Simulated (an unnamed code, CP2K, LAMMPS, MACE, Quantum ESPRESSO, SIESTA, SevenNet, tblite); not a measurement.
**Li+ PF6- in diethyl carbonate and 1,3-dioxolane at 300 K (100 atoms): other programs against plane waves**

Aim: forces, pressure and gap of Li+ PF6- in diethyl carbonate and 1,3-dioxolane at 300 K (100 atoms) at one geometry, from other programs and methods, against plane-wave PBE.

Results are calculated, not measured.

## Step 1: The structure

The cell holds 100 atoms (21 C, 13 O, 42 H, 3 P, 18 F and 3 Li), with edges of 10.58, 10.58 and 10.58 Å. Recipe: 3 diethyl carbonate, 2 1,3-dioxolane, 3 Li+, 3 PF6- placed at random, at 1.34 g/cm³; overlaps pushed apart, then 10 ps at 550 K with stiff harmonic cages for PF6 and BF4 with UFF radii; Joung-Cheatham ions (J. Phys. Chem. B 112, 9020 (2008)); MMFF94 bonds, angles, torsions, charges and radii (Halgren, J. Comput. Chem. 17, 490 (1996)) in harmonic and 12-6 forms; charges of ions scaled by 0.8. Snapshot after 30 ps at 300 K and fixed volume. The density is 1.34 g/cm³.

## Step 2: The reference input

Quantum ESPRESSO 7.5: Kohn-Sham DFT, PBE, SSSP efficiency 1.3.0 pseudopotentials, plane waves. Its input, pw.in:

```
&control
  calculation = 'scf'
  pseudo_dir = './pseudo'
  outdir = './tmp'
  disk_io = 'none'
  tprnfor = .true.
  tstress = .true.
/
&system
  ibrav = 0
  nat = 100
  ntyp = 6
  ecutwfc = 60
  ecutrho = 480
  nosym = .true.
  occupations = 'smearing'
  smearing = 'fd'
  degauss = 0.003675
/
&electrons
  conv_thr = 5.0e-07
  electron_maxstep = 100
  mixing_beta = 0.4
  mixing_mode = 'plain'
  diagonalization = 'david'
/
ATOMIC_SPECIES
C 12.011 C.upf
O 15.999 O.upf
H 1.008 H.upf
P 30.974 P.upf
F 18.998 F.upf
Li 6.940 Li.upf
CELL_PARAMETERS angstrom
10.57902 0.00000 0.00000
0.00000 10.57902 0.00000
0.00000 0.00000 10.57902
ATOMIC_POSITIONS crystal
C 0.10581 0.93968 0.11612
C 0.11143 0.03579 0.01272
O 0.19625 0.98735 0.91960
C 0.21722 0.07381 0.83156
[... 94 atom lines left out ...]
Li 0.67424 0.13430 0.24939
Li 0.07172 0.32263 0.86448
K_POINTS gamma
```

```console
$ OMP_NUM_THREADS=1 mpirun -np 4 pw.x -in pw.in > output.txt
```

The job ended after 88 s (4 MPI ranks of Arm Neoverse V2, shared host; peak memory 3.1 GiB; 5.8 min of CPU time).

It converged with an r.m.s. force component of 0.98 eV/Å and a pressure of 3.2 GPa.

Its highest filled and lowest empty levels lie 4.97 eV apart on its k-points.

## Step 3: The other programs

- CP2K 2026.2: Gaussian basis with GTH pseudopotentials and a plane-wave density; labels give functional, basis (MOLOPT sets; SR short-range, UZH the newer set with its own potentials), grid cutoff/relative cutoff and solver (OT: orbital transformation; TRS4, TC2, SIGN: linear-scaling purification with its sparsity filter), or its built-in tight binding.
- MACE: machine-learned potential, published weights.
- Quantum ESPRESSO 7.5: plane waves; labels (QE) give functional, pseudopotential set and cutoffs of waves/density.
- SIESTA 5.4.2: numerical atomic orbitals, whose automatically made sets are far from complete, with PseudoDojo norm-conserving potentials that we converted to its format (checked against plane waves on the same files for H, C, O, Si, Ge and Ca alone); labels give functional, basis size, energy shift and mesh cutoff.
- SevenNet: machine-learned potential, published weights.
- tblite 0.8.0: extended tight binding, driven from Python.

All use the same cell and atoms, and the electronic-structure runs the same k-mesh.

## Step 4: All runs compared

Differences are against the reference: forces as r.m.s. over components, share as that over the reference's r.m.s. force, slope as the fitted ratio of a run's forces to the reference's.

```
                                                  run  Δ force, r.m.s. (meV/Å)  share (%)  slope  Δ pressure (GPa)  Δ gap (eV)  cores  CPU time  memory (GiB)
                                            reference                        -          -      -                 -           -      4   5.8 min           3.1
        CP2K BLYP, DZVP-MOLOPT-SR, 800/50 Ry, OT DIIS                      258       26.3  1.079              1.35      0.0755      2         -             -
      CP2K PBE+D3, DZVP-MOLOPT-SR, 800/50 Ry, OT DIIS                      102       10.4  1.039            -0.138     -0.0163      2         -             -
CP2K PBE, DZVP-MOLOPT-SR, 280/50 Ry, OT DIIS (coarse)                      138       14.1  1.035             0.583     -0.0143      2         -             -
CP2K PBE, DZVP-MOLOPT-SR, 560/50 Ry, OT DIIS (coarse)                      112       11.5  1.036             0.436     -0.0169      4         -             -
CP2K PBE, DZVP-MOLOPT-SR, 800/30 Ry, OT DIIS (coarse)                     97.8      10.00  1.035             0.475      -0.018      2         -             -
         CP2K PBE, DZVP-MOLOPT-SR, 800/50 Ry, OT DIIS                     97.9       10.0  1.035             0.427     -0.0162      2         -             -
                         MACE MP-0b3 medium potential                      195       19.9  0.935            -0.457           -      1         -             -
                          MACE MPA-0 medium potential                      183       18.7  0.929            -0.037           -      1         -             -
                          QE PBE, gbrv-1.5, 40/200 Ry                     73.7       7.54  1.005             0.103      0.0123      2   2.4 min           1.0
       QE PBE, sssp-1.3.0-efficiency, 60/480 Ry, paro                    0.205      0.021  1.000            0.0024      1.0e-4      4    12 min           3.1
         SIESTA PBE, DZP, shift 0.005 Ry, mesh 500 Ry                      628       64.2  1.236              4.54      -0.265      2         -             -
          SIESTA PBE, DZP, shift 0.01 Ry, mesh 500 Ry                      548       56.0  1.208              3.51      -0.219      2         -             -
 SIESTA PBE, SZP, shift 0.01 Ry, mesh 500 Ry (coarse)                     1230        126  1.407              5.33      -0.307      2         -             -
                                 SevenNet 0 potential                      186       19.0  0.897            -0.731           -      1         -             -
                                      tblite GFN1-xTB                      295       30.2  0.887             -2.11           -      1         -             -
```

Rows marked coarse were listed beforehand as settings not expected to be converged; some can still land near the reference.

CPU time is summed over cores on shared hosts, so it is rough.

## Step 5: What came out

Forces lie from 0.021 % (QE PBE, sssp-1.3.0-efficiency, 60/480 Ry, paro) to 126 % (SIESTA PBE, SZP, shift 0.01 Ry, mesh 500 Ry, coarse) of the reference's r.m.s. force of 0.98 eV/Å away from it. Other PBE runs on plane waves or a grid: QE PBE, gbrv-1.5, 40/200 Ry 7.5 % and QE PBE, sssp-1.3.0-efficiency, 60/480 Ry, paro 0.021 % of the r.m.s. force; the reference has errors of its own, so differences under a few per cent don't tell which side is nearer the exact PBE result. With the reference's own potentials and cutoffs, another solver or threshold moves forces by 0.021 % (QE PBE, sssp-1.3.0-efficiency, 60/480 Ry, paro). The PBE runs in local orbitals, coarse settings apart, differ by 10 % (CP2K PBE, DZVP-MOLOPT-SR, 800/50 Ry, OT DIIS) to 64 % (SIESTA PBE, DZP, shift 0.005 Ry, mesh 500 Ry); basis, grid and potentials can all enter.

Tight binding differs by 30 % (tblite GFN1-xTB); it is another model, with fitted parameters of its own, and the xTB methods hold dispersion. Machine-learned potentials differ by 19 % (MACE MPA-0 medium potential) to 20 % (MACE MP-0b3 medium potential); they were trained on other programs' data. Rows with another functional or a dispersion term differ by 10 % (CP2K PBE+D3, DZVP-MOLOPT-SR, 800/50 Ry, OT DIIS) to 26 % (CP2K BLYP, DZVP-MOLOPT-SR, 800/50 Ry, OT DIIS), which mixes the change of model with differences of basis and potentials. Runs with settings chosen to be coarse differ by 10.0 % (CP2K PBE, DZVP-MOLOPT-SR, 800/30 Ry, OT DIIS) to 126 % (SIESTA PBE, SZP, shift 0.01 Ry, mesh 500 Ry), their programs' other errors included. From CP2K PBE, DZVP-MOLOPT-SR, 280/50 Ry, OT DIIS to the finer CP2K PBE, DZVP-MOLOPT-SR, 800/50 Ry, OT DIIS the share falls from 14 to 10 %. Pressures at PBE, coarse settings apart, lie +0.00 to +4.54 GPa from the reference's. Gaps at PBE, coarse settings apart, lie -0.27 to +0.01 eV from the reference's.

Caveats: Periodic xTB results under one method name differ between programs and library versions. The reference's pressure holds the uncorrected Pulay stress of its 60 Ry basis, so small pressure differences may be the reference's own error. Machine-learned potentials mimic data converged in k, so the reference's own k-point error enters their differences. The network of contacts between molecules at the start is that of the classical potential that made the cell, and needn't be the one that DFT or experiment would give. The reference's stress is far from hydrostatic: its diagonal is 2.7, 5.2, 1.7 GPa, compression counted positive. The reference's PBE has no dispersion term, which matters for the binding between molecules or layers. The density was typed from a rule of thumb and may lie off the real one at this temperature. The electronic-structure runs sample only Γ, in a cell whose shortest periodic width is 11 Å. Where levels are smeared, the DFT runs use Fermi–Dirac occupations at 580 K (0.05 eV), and energies are free energies. The reference's cutoffs and mesh weren't converged further here.

[Logs are printed without paths, hosts, clocks, repeated set-up lines and the standing remarks that a program may print on its own settings, such as how far it seeks lower states.]

[Hosts, paths, dates, database ids (printed as entryN), source tags and the programs' standing remarks are cut or masked in the printed files.]

[Cells were taken only where this reference lay near another plane-wave run.]

[The MMFF94 radii named for the starting cell were scaled by 0.96; in molecules described by MMFF94, hydrogen bound to N, O or S took a small fixed 12-6 site in their place.]
